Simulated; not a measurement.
# SiO2 (P3_121): Na_Si, q = 0

How does the lattice of SiO2 (P3_121) respond to Na_Si at charge 0, and which states lie at the filling edge? The model is a cell of 72 host atoms with 1 Si taken out and 1 Na put in.

Calculated with an electronic-structure code; plane-wave PAW DFT, r2SCAN; relaxation and single points of a defect supercell.

**1. Set-up**

The cell holds 72 atoms: 23 Si, 48 O and 1 Na. Cell: a = 9.842 Å, b = 9.842 Å, c = 10.833 Å, α = 90.0°, β = 90.0°, γ = 120.0°. It derives from SiO2 (space group P3_121). Nearest the centre at fractional (0.266, 0.266, 0.500): Na10 at 0.00 Å, O9 at 1.61 Å, O14 at 1.61 Å, O16 at 1.62 Å, O4 at 1.62 Å, Si30 at 3.06 Å, Si38 at 3.06 Å, Si12 at 3.06 Å.

Known beforehand: the electronic dielectric constant, (2.49, 2.49, 2.52), and the static one, (4.64, 4.64, 4.86), computed on the host (DFPT, PBEsol, on the r2SCAN cell), and a cell off the functional's own equilibrium shifts the ionic part.

The cell's shortest repeat is 9.8 Å.

Spin is on, and the cell's moment is fixed at 3 μB.

**2. Relaxation, r2SCAN**

Each atom starts 0.05 Å or so off its site in a random direction: a symmetric start keeps its symmetry, and would miss off-centre moves and Jahn–Teller distortions. Forces are taken at one point at (¼, ¼, ¼). The moment is locked at 3 μB to get this spin state; other moments, where tried, are runs of their own.

The input, q0_M3.relax/input.yaml:

```yaml
crystal:
  lattice:
    - [9.84220413, 0.0, 0.0]
    - [-4.92110207, 8.52359881, 0.0]
    - [0.0, 0.0, 10.83306953]
  atoms:
    - { symbol: Si, position: [0.26551436, 0.26551436, 0.0] }
    - { symbol: Si, position: [0.0, 0.23448564, 0.33333333] }
    - { symbol: Si, position: [0.23448564, 0.0, 0.16666667] }
    - { symbol: O, position: [0.13451903, 0.2066065, 0.39229212] }
    - { symbol: O, position: [0.2933935, 0.42791253, 0.05895878] }
    - { symbol: O, position: [0.07208747, 0.36548097, 0.22562545] }
    - { symbol: O, position: [0.2066065, 0.13451903, 0.10770788] }
    - { symbol: O, position: [0.36548097, 0.07208747, 0.27437455] }
    - { symbol: O, position: [0.42791253, 0.2933935, 0.44104122] }
    - { symbol: Na, position: [0.26551436, 0.26551436, 0.5] }
    - { symbol: Si, position: [0.0, 0.23448564, 0.83333333] }
    - { symbol: Si, position: [0.23448564, 0.0, 0.66666667] }
    - { symbol: O, position: [0.13451903, 0.2066065, 0.89229212] }
    - { symbol: O, position: [0.2933935, 0.42791253, 0.55895878] }
    - { symbol: O, position: [0.07208747, 0.36548097, 0.72562545] }
    - { symbol: O, position: [0.2066065, 0.13451903, 0.60770788] }
    - { symbol: O, position: [0.36548097, 0.07208747, 0.77437455] }
    - { symbol: O, position: [0.42791253, 0.2933935, 0.94104122] }
    - { symbol: Si, position: [0.26551436, 0.76551436, 0.0] }
    - { symbol: Si, position: [0.0, 0.73448564, 0.33333333] }
    - { symbol: Si, position: [0.23448564, 0.5, 0.16666667] }
    - { symbol: O, position: [0.13451903, 0.7066065, 0.39229212] }
    - { symbol: O, position: [0.2933935, 0.92791253, 0.05895878] }
    - { symbol: O, position: [0.07208747, 0.86548097, 0.22562545] }
    - { symbol: O, position: [0.2066065, 0.63451903, 0.10770788] }
    - { symbol: O, position: [0.36548097, 0.57208747, 0.27437455] }
    - { symbol: O, position: [0.42791253, 0.7933935, 0.44104122] }
    - { symbol: Si, position: [0.26551436, 0.76551436, 0.5] }
    - { symbol: Si, position: [0.0, 0.73448564, 0.83333333] }
    - { symbol: Si, position: [0.23448564, 0.5, 0.66666667] }
    - { symbol: O, position: [0.13451903, 0.7066065, 0.89229212] }
    - { symbol: O, position: [0.2933935, 0.92791253, 0.55895878] }
    - { symbol: O, position: [0.07208747, 0.86548097, 0.72562545] }
    - { symbol: O, position: [0.2066065, 0.63451903, 0.60770788] }
    - { symbol: O, position: [0.36548097, 0.57208747, 0.77437455] }
    - { symbol: O, position: [0.42791253, 0.7933935, 0.94104122] }
    - { symbol: Si, position: [0.76551436, 0.26551436, 0.0] }
    - { symbol: Si, position: [0.5, 0.23448564, 0.33333333] }
    - { symbol: Si, position: [0.73448564, 0.0, 0.16666667] }
    - { symbol: O, position: [0.63451903, 0.2066065, 0.39229212] }
    - { symbol: O, position: [0.7933935, 0.42791253, 0.05895878] }
    - { symbol: O, position: [0.57208747, 0.36548097, 0.22562545] }
    - { symbol: O, position: [0.7066065, 0.13451903, 0.10770788] }
    - { symbol: O, position: [0.86548097, 0.07208747, 0.27437455] }
    - { symbol: O, position: [0.92791253, 0.2933935, 0.44104122] }
    - { symbol: Si, position: [0.76551436, 0.26551436, 0.5] }
    - { symbol: Si, position: [0.5, 0.23448564, 0.83333333] }
    - { symbol: Si, position: [0.73448564, 0.0, 0.66666667] }
    - { symbol: O, position: [0.63451903, 0.2066065, 0.89229212] }
    - { symbol: O, position: [0.7933935, 0.42791253, 0.55895878] }
    - { symbol: O, position: [0.57208747, 0.36548097, 0.72562545] }
    - { symbol: O, position: [0.7066065, 0.13451903, 0.60770788] }
    - { symbol: O, position: [0.86548097, 0.07208747, 0.77437455] }
    - { symbol: O, position: [0.92791253, 0.2933935, 0.94104122] }
    - { symbol: Si, position: [0.76551436, 0.76551436, 0.0] }
    - { symbol: Si, position: [0.5, 0.73448564, 0.33333333] }
    - { symbol: Si, position: [0.73448564, 0.5, 0.16666667] }
    - { symbol: O, position: [0.63451903, 0.7066065, 0.39229212] }
    - { symbol: O, position: [0.7933935, 0.92791253, 0.05895878] }
    - { symbol: O, position: [0.57208747, 0.86548097, 0.22562545] }
    - { symbol: O, position: [0.7066065, 0.63451903, 0.10770788] }
    - { symbol: O, position: [0.86548097, 0.57208747, 0.27437455] }
    - { symbol: O, position: [0.92791253, 0.7933935, 0.44104122] }
    - { symbol: Si, position: [0.76551436, 0.76551436, 0.5] }
    - { symbol: Si, position: [0.5, 0.73448564, 0.83333333] }
    - { symbol: Si, position: [0.73448564, 0.5, 0.66666667] }
    - { symbol: O, position: [0.63451903, 0.7066065, 0.89229212] }
    - { symbol: O, position: [0.7933935, 0.92791253, 0.55895878] }
    - { symbol: O, position: [0.57208747, 0.86548097, 0.72562545] }
    - { symbol: O, position: [0.7066065, 0.63451903, 0.60770788] }
    - { symbol: O, position: [0.86548097, 0.57208747, 0.77437455] }
    - { symbol: O, position: [0.92791253, 0.7933935, 0.94104122] }
  host:
    repeats: [2, 2, 2]
    atoms:
      - { symbol: Si, position: [0.53102872, 0.53102872, 0.0] }
      - { symbol: Si, position: [0.0, 0.46897128, 0.66666667] }
      # ... 7 more atoms of the perfect host
basis:
  ecutwfc: 500
  xc_grid: 2
hamiltonian:
  xc: r2scan
  pseudopotentials: { kind: paw, paw: { folder: soft_1 } }
kpoints:
  mp_grid: { grid: [1, 1, 1], shift: [0.25, 0.25, 0.25] }
magnetization:
  spin_polarized: true
  initial_magnetization: 3
  spin_locking: { lock_magnetization: hard }
scf:
  occupations: { method: fixed }
  max_iter: 100
output:
  forces: true
  charged_corrections:
    epsilon: [2.49, 2.49, 2.52]
    static_epsilon: [4.64, 4.64, 4.86]
    defect_position: [0.265514, 0.265514, 0.5]
relax:
  f_tol: 0.02
  max_steps: 80
  random_displacement: { amplitude: 0.05, seed: 4237 }
checkpoint:
  write: "../q0_M3.relax.run"
  compress: false
  write_wavefunctions: true
  write_every: 100000
```

Started as:

```sh
dft run input.yaml --threads 4 --pin off --max-ram 15073MiB --backend cpu --events-out ev --progress --plain --runs-dir out
```

Numbers of over 12 decimals in the logs are rounded to 6 here.

The log of the run:

```text
[... repeated set-up lines and file paths are left out, and long positions are rounded to six places ...]
Warning: This run holds its total moment fixed (magnetization.spin_locking.lock_magnetization: hard) and mixes its density by anderson or broyden (scf.mixing.algorithm, typed or taken by auto). [...]
Engine: dft, aarch64-unknown-linux-gnu
Pseudopotentials: kind: paw
Pseudopotential: Si, paw, valence charge 4, recommended cutoff 500 eV (meta_gga), soft_1/Si.paw
Pseudopotential: O, paw, valence charge 6, recommended cutoff 500 eV (meta_gga), soft_1/O.paw
Pseudopotential: Na, paw, valence charge 9, recommended cutoff 500 eV (meta_gga), soft_1/Na.paw
Functional definition: r2SCAN
  parameter k0 = 0.174
  parameter k1 = 0.065
  parameter a1 = 4.9479
  exchange = r2scan_x(k0 = k0, k1 = k1, a1 = a1)
  correlation = r2scan_c
Crystal: 72 atoms, lattice volume = 908.797 Å³
Basis set: ecut = 500 eV, 23025 PW (Γ), exchange–correlation on 144×144×160 points (8 copies of the dense FFT grid, shifted against one another)
Bands: 268, of which v1, the nominal top of the filled ones, is band 195 counted from 1 (194 counted from 0)
Symmetry: 1 space group operations
k-points: 1
Non-local potential: Si, projectors of the file, l = 0: 2, l = 1: 2, l = 2: 1
Non-local potential: O, projectors of the file, l = 0: 2, l = 1: 2, l = 2: 1
Non-local potential: Na, projectors of the file, l = 0: 3, l = 1: 2, l = 2: 1
PAW form: soft (Blöchl's): semilocal exchange-correlation on the pseudo side does not see the compensation charge
PAW frozen core: Si, regenerated for the run's functional (the file was generated under x = pbe(κ = 0.804, μ = 0.219515), c = pbe(β = 0.066725))
PAW frozen core: O, regenerated for the run's functional (the file was generated under x = pbe(κ = 0.804, μ = 0.219515), c = pbe(β = 0.066725))
PAW frozen core: Na, regenerated for the run's functional (the file was generated under x = pbe(κ = 0.804, μ = 0.219515), c = pbe(β = 0.066725))
PAW one-centre angular grid: Si, 302 points (default); XC on 160 Gauss nodes
PAW one-centre angular grid: O, 302 points (default); XC on 160 Gauss nodes
PAW one-centre angular grid: Na, 302 points (default); XC on 317 of its mesh's 2451 points in the sphere
Initial density: superposition of atomic densities (chi_scale 0.1, normalization cell, long waves kept (reshape's long-wave potential 0.21 eV rms))
Starting moments: Σ|m| = 3 μB on 72 of 72 sites
Initial wavefunctions: pseudopotential atomic-orbital guess
Functional: x = r2scan, c = r2scan; τ floored in thin density (d = 2e-4 eV/Å³)
SCF iter   1: F=—  HF=-43582.521634 eV  |F-HF|=—  |Δ(HF+E_count)|=         —  Δρ=6.71e-2 (↑6.71e-2 ↓6.69e-2)  dr2=1.81e2  dr2_τ=4.05e0  dr2_m=6.65e-1  M=3.000 μB ∫|m|=3.057 μB  β_m=1.20  ethr=3.10e-3  ⟨swp⟩=5.0  Hψ=1736  notcnv=0  defer=138
preconditioner: auto → Resta (q_TF=auto, 2.368 Å⁻¹)  ε∞=2.6  [insulator: Δε(μ)=0.076 eV  Ē_g=18.877 eV  n_scr=212 (ndim 8)  ℏωp=24.0 eV  f_vac=0.004  ε∞_Penn≈2.6]
spin=Collinear: Resta preconditioning applied to the charge; magnetization (m = ρ↑ − ρ↓) channel mixes plain (no charge-response kernel on spin).
SCF iter   2: F=—  HF=-43550.663121 eV  |F-HF|=—  |Δ(HF+E_count)|=    3.19e1  Δρ=4.73e-2 (↑3.31e-2 ↓4.73e-2)  dr2=4.51e1  dr2_τ=8.90e-1  dr2_m=3.10e0  M=3.000 μB ∫|m|=3.630 μB  β_m=1.20  ethr=3.10e-3  ⟨swp⟩=3.5  Hψ=958  notcnv=0  defer=140  κ⁻¹=1.0e0(r=1)
SCF iter   3: F=—  HF=-43547.068992 eV  |F-HF|=—  |Δ(HF+E_count)|=    3.59e0  Δρ=3.10e-2 (↑2.17e-2 ↓3.10e-2)  dr2=1.67e1  dr2_τ=3.70e-1  dr2_m=1.68e0  M=3.000 μB ∫|m|=3.356 μB  β_m=1.20  ethr=3.10e-3  ⟨swp⟩=3.0  Hψ=951  notcnv=0  defer=141  κ⁻¹=3.3e-1(r=2)
SCF iter   4: F=—  HF=-43547.471667 eV  |F-HF|=—  |Δ(HF+E_count)|=   4.03e-1  Δρ=1.66e-2 (↑1.54e-2 ↓1.66e-2)  dr2=5.74e0  dr2_τ=1.04e-1  dr2_m=1.95e-1  M=3.000 μB ∫|m|=3.257 μB  β_m=1.20  ethr=3.10e-3  ⟨swp⟩=2.0  Hψ=820  notcnv=0  defer=140  κ⁻¹=6.2e-2(r=3)
SCF iter   5: F=—  HF=-43548.496683 eV  |F-HF|=—  |Δ(HF+E_count)|=    1.03e0  Δρ=2.48e-2 (↑1.03e-2 ↓2.48e-2)  dr2=8.96e0  dr2_τ=2.04e-1  dr2_m=1.13e0  M=3.000 μB ∫|m|=3.343 μB  β_m=1.20  ethr=1.48e-3  ⟨swp⟩=2.0  Hψ=852  notcnv=0  defer=142  κ⁻¹=3.4e-2(r=4)
SCF iter   6: F=—  HF=-43548.429435 eV  |F-HF|=—  |Δ(HF+E_count)|=   6.72e-2  Δρ=1.12e-2 (↑8.47e-3 ↓1.12e-2)  dr2=1.52e0  dr2_τ=3.08e-2  dr2_m=9.03e-2  M=3.000 μB ∫|m|=3.257 μB  β_m=1.20  ethr=1.48e-3  ⟨swp⟩=2.0  Hψ=554  notcnv=0  defer=142  κ⁻¹=4.9e-3(r=5)
SCF iter   7: F=—  HF=-43548.772269 eV  |F-HF|=—  |Δ(HF+E_count)|=   3.43e-1  Δρ=8.04e-3 (↑5.29e-3 ↓8.04e-3)  dr2=9.49e-1  dr2_τ=1.77e-2  dr2_m=5.93e-2  M=3.000 μB ∫|m|=3.294 μB  β_m=1.20  ethr=3.90e-4  ⟨swp⟩=2.5  Hψ=818  notcnv=0  defer=143  κ⁻¹=2.1e-3(r=6)
SCF iter   8: F=—  HF=-43548.876846 eV  |F-HF|=—  |Δ(HF+E_count)|=   1.05e-1  Δρ=4.12e-3 (↑2.61e-3 ↓4.12e-3)  dr2=1.96e-1  dr2_τ=4.40e-3  dr2_m=2.58e-2  M=3.000 μB ∫|m|=3.267 μB  β_m=1.20  ethr=2.44e-4  ⟨swp⟩=2.5  Hψ=821  notcnv=0  defer=143  κ⁻¹=1.0e-3(r=7)
SCF iter   9: F=—  HF=-43548.916952 eV  |F-HF|=—  |Δ(HF+E_count)|=   4.01e-2  Δρ=3.71e-3 (↑1.89e-3 ↓3.71e-3)  dr2=1.69e-1  dr2_τ=2.15e-3  dr2_m=1.51e-2  M=3.000 μB ∫|m|=3.261 μB  β_m=1.20  ethr=5.05e-5  ⟨swp⟩=3.0  Hψ=699  notcnv=0  defer=143  κ⁻¹=1.3e-4(r=8)
[...]
relax step   8: F+E_penalty+E_count = -43559.43002623 eV  Δ(F+E_penalty+E_count) = -1.322e-2 eV  max|allowed force component| = 6.702e-2 eV/Å  Δτ_max = 0.0365 Å  (8 SCF iters, dr2 threshold 1.00e-4 eV, accepted)
relax step   9: F+E_penalty+E_count = -43559.43095657 eV  Δ(F+E_penalty+E_count) = -9.303e-4 eV  max|allowed force component| = 2.503e-2 eV/Å  Δτ_max = 0.0070 Å  (12 SCF iters, accepted)
relax step  10: F+E_penalty+E_count = -43559.43127651 eV  Δ(F+E_penalty+E_count) = -3.199e-4 eV  max|allowed force component| = 6.274e-2 eV/Å  Δτ_max = 0.0452 Å  (16 SCF iters, accepted)
relax step  11: F+E_penalty+E_count = -43559.43203811 eV  Δ(F+E_penalty+E_count) = -7.616e-4 eV  max|allowed force component| = 1.657e-2 eV/Å  Δτ_max = 0.0103 Å  (10 SCF iters, dr2 threshold 5.49e-7 eV, accepted)
[...]
relax step  12: F+E_penalty+E_count = -43559.43203816 eV  Δ(F+E_penalty+E_count) = -5.052e-8 eV  max|allowed force component| = 1.659e-2 eV/Å  Δτ_max = 0.0000 Å  (6 SCF iters, accepted)
NSCF: frozen V_eff on 1 k-points
the band table was solved once a step of the walk had ended and its energy, with any forces and stress, was formed, with the checks that follow a solve (2923 applications of the Hamiltonian). They found nothing against the state; [...]
iter 1 solved again at ethr=7.81e-12 eV; its pass at ethr=3.10e-3 eV (dr2=3.04e-8 eV) is discarded
SCF iter   1: F=—  HF=-43559.432038 eV  |F-HF|=—  |Δ(HF+E_count)|=         —  Δρ=1.51e-6 (↑6.98e-7 ↓1.51e-6)  dr2=3.07e-8  dr2_τ=4.07e-10  dr2_m=2.99e-9  M=3.000 μB ∫|m|=3.336 μB  β_m=1.20  ethr=7.81e-12  ⟨swp⟩=1.0  Hψ=1494  notcnv=0
SCF iter   2: F=-43559.432038 eV  HF=-43559.432038 eV  |F-HF|=1.80e-9  |Δ(HF+E_count)|=  2.40e-10  Δρ=8.48e-7 (↑6.58e-7 ↓8.48e-7)  dr2=1.34e-8  dr2_τ=7.87e-11  dr2_m=1.84e-10  M=3.000 μB ∫|m|=3.336 μB  ethr=7.81e-12  ⟨swp⟩=3.0  Hψ=1222  notcnv=0
SCF 13 converged in 2 iterations: F = -43559.432038 eV  dr2 = 1.34e-8
NSCF: frozen V_eff on 1 k-points
the band table was solved once a step of the walk had ended and its energy, with any forces and stress, was formed, with the checks that follow a solve (1835 applications of the Hamiltonian). They found nothing against the state; [...]
SCF converged after 2 iterations
Stability not checked: this state was not tested for a lower state beside it, because the mixer in use, unlike msr1, does not test its closes by its own steps (another_mixer; see scf.mixing.algorithm and scf.lower_state_search)
Magnetization: 3.0000 μB (196.0000 up, 193.0000 down)
Absolute magnetization: 3.3355 μB (∫|ρ↑−ρ↓|, with the PAW one-centre terms)
Spin contamination: 0.0167 ħ² per cell (⟨S²⟩ above its minimum at these occupations)
Per-site moments (μB) at R_I (Å): [(-1.40619636528917e-5, 0.666375), (-0.00180152, 0.658500), (-8.932249828998316e-5, 0.663299), [... 69 left out ...]
Free energy (F): -43559.432038 eV
Harris-Foulkes:  -43559.432038 eV  (|F-HF|=1.80e-9)
Internal energy: -43559.432038 eV  (E = F + TS)
E sigma→0 (E₀):  -43559.432038 eV
Fermi energy:    3.097681 (↑ 2.304596, ↓ 3.097681) eV
--- Per-component energies (eV) ---
  E_band       = -2132.007683
  E_kinetic    = 9452.163766
  E_local      = -24590.057896  (includes V_loc(G=0)·N_el)
  E_nonlocal   = 3253.425178
  E_hartree    = 8975.452046
  E_xc         = -4699.072264
  E_vxc        = -6216.836043  (∫ρ·V_xc dr)
  E_paw        = -20178.318743  (= ΣΔE_a)
  E_vpaw       = -2372.496023  (= ΣTr[D̂ρ^β])
  E_aug_tail   = 0.013406  (compensation charges beyond the density's cutoff)
  E_vtau       = 390.875869  (kinetic-family band-sum trace: ∫τ·v_τ [+ j·A + Jᵃ·Aᵃ] dr)
  E_ewald      = -15769.720130
  E_core_change = -3.317403  (= ΣΔE_core)
  E_smearing   = -0.000000  (= −TS)
  E_closure    = -0.000000  (closes the sum)
  Σ components = -43559.432038   (vs F -43559.432038, Δ=0.00e0)
--- Forces (eV/Å), atoms counted from 1 ---
  atom   1  Si     0.00090498    -0.00310579    -0.00217060
  atom   2  Si    -0.00897489     0.00850251    -0.01304557
  [... 1 atom left out ...]
  atom   4  O      0.01657283    -0.00648665     0.00206254
  [... 4 atoms left out ...]
  atom   9  O     -0.00280082     0.00503170     0.00487649
  atom  10  Na    -0.00090514     0.00782507     0.00207949
  [... 1 atom left out ...]
  atom  12  Si     0.01286234     0.00457334     0.00843606
  [... 1 atom left out ...]
  atom  14  O      0.00004426    -0.00374799    -0.00494022
  [... 1 atom left out ...]
  atom  16  O     -0.00463705     0.00509864    -0.00571717
  [... 13 atoms left out ...]
  atom  30  Si     0.01175970     0.00359749    -0.00467307
  [... 1 atom left out ...]
  atom  32  O      0.00397042     0.00137096    -0.00227122
  [... 5 atoms left out ...]
  atom  38  Si     0.00681961    -0.00492436    -0.01228717
  [... 34 atoms left out ...]
  max |Σ_I F_I| component: 2.80e-3 eV/Å
--- Band table (eV) ---
  k-point 0 ↑: bands = ["-46.9704", "-18.3779", "-18.3175", "-18.1409", [... 260 left out ...] "14.8709", "14.9064", "14.9176", "14.9893"]
  k-point 0 ↓: bands = ["-46.9747", "-18.3065", "-18.1903", "-18.0916", [... 260 left out ...] "14.9004", "14.9293", "14.9427", "15.0232"]
--- Relaxed structure (12 steps of the walk, 12 accepted, 0 SCFs on fresh bases) ---
  F+E_penalty+E_count = -43559.43203816 eV   max|allowed force component| = 1.659e-2 eV/Å
  atoms:
    - { symbol: Si, position: [0.274761, 0.275733, -0.000204] }
    - { symbol: Si, position: [0.000755, 0.220284, 0.327597] }
    [... 1 atom left out ...]
    - { symbol: O, position: [0.134706, 0.182646, 0.367263] }
    [... 4 atoms left out ...]
    - { symbol: O, position: [0.521140, 0.347443, 0.422201] }
    - { symbol: Na, position: [0.306087, 0.295549, 0.506146] }
    [... 1 atom left out ...]
    - { symbol: Si, position: [0.215798, -0.004218, 0.675218] }
    [... 1 atom left out ...]
    - { symbol: O, position: [0.341704, 0.514741, 0.572229] }
    [... 1 atom left out ...]
    - { symbol: O, position: [0.174348, 0.128932, 0.641681] }
    [... 13 atoms left out ...]
    - { symbol: Si, position: [0.228797, 0.527529, 0.677794] }
    [... 1 atom left out ...]
    - { symbol: O, position: [0.283360, 0.943629, 0.557085] }
    [... 5 atoms left out ...]
    - { symbol: Si, position: [0.528372, 0.230940, 0.317276] }
    [... 34 atoms left out ...]
```

Wall time 12 min (4 threads of Arm Neoverse V2, shared host); peak memory 3.6 GiB.

The steps of the relaxation:

```
step  energy less that of the first step (eV)  largest force component (eV/Å)
   1                                   0.0000                         10.2743
   2                                  -5.2053                          5.9390
   3                                  -8.8645                          2.5357
   4                                  -9.9256                          1.1254
   5                                 -10.3842                          0.3018
   6                                 -10.4506                          0.2579
   7                                 -10.4525                          0.4130
   8                                 -10.4657                          0.0670
   9                                 -10.4667                          0.0250
  10                                 -10.4670                          0.0627
  11                                 -10.4677                          0.0166
  12                                 -10.4677                          0.0166
```

The atoms that moved most (Å, from the sites as typed, ahead of the random displacement, the mean shift of all atoms taken out):

```
atom      dx      dy      dz  length
  O9   0.656   0.458  -0.202   0.825
 O14   0.053   0.737   0.146   0.753
 O16  -0.286  -0.051   0.370   0.470
 O42   0.235  -0.177  -0.283   0.408
Na10   0.256   0.253   0.069   0.366
  O4   0.124  -0.207  -0.269   0.362
Si38   0.301  -0.033  -0.172   0.348
 O35  -0.242   0.111   0.208   0.338
```

The largest force component ends at 0.0166 eV/Å, within the tolerance of 0.02 eV/Å. The energy fell by 10.47 eV, counted from the randomly displaced start.

Neighbours of Na10 at the end:

```
atom  distance (Å)
 O16         2.098
  O4         2.114
  O9         2.118
 O14         2.129
Si12         3.198
 O51         3.243
Si38         3.281
Si30         3.315
 Si2         3.331
```

(Part 1 of 2 ends here.)

[Logs are printed without paths, hosts, clocks, repeated set-up lines and the standing remarks that a program may print on its own settings, such as how far it seeks lower states.]

[Hosts, paths, dates, database ids (printed as entryN), source tags and the programs' standing remarks are cut or masked in the printed files.]

[A defect's name tells the site on which it was built; relaxed atoms can leave that site.]

[For some hosts the program warned that the k-mesh of the response run may be too coarse for force constants and the static dielectric constant; such warnings are not shown here.]
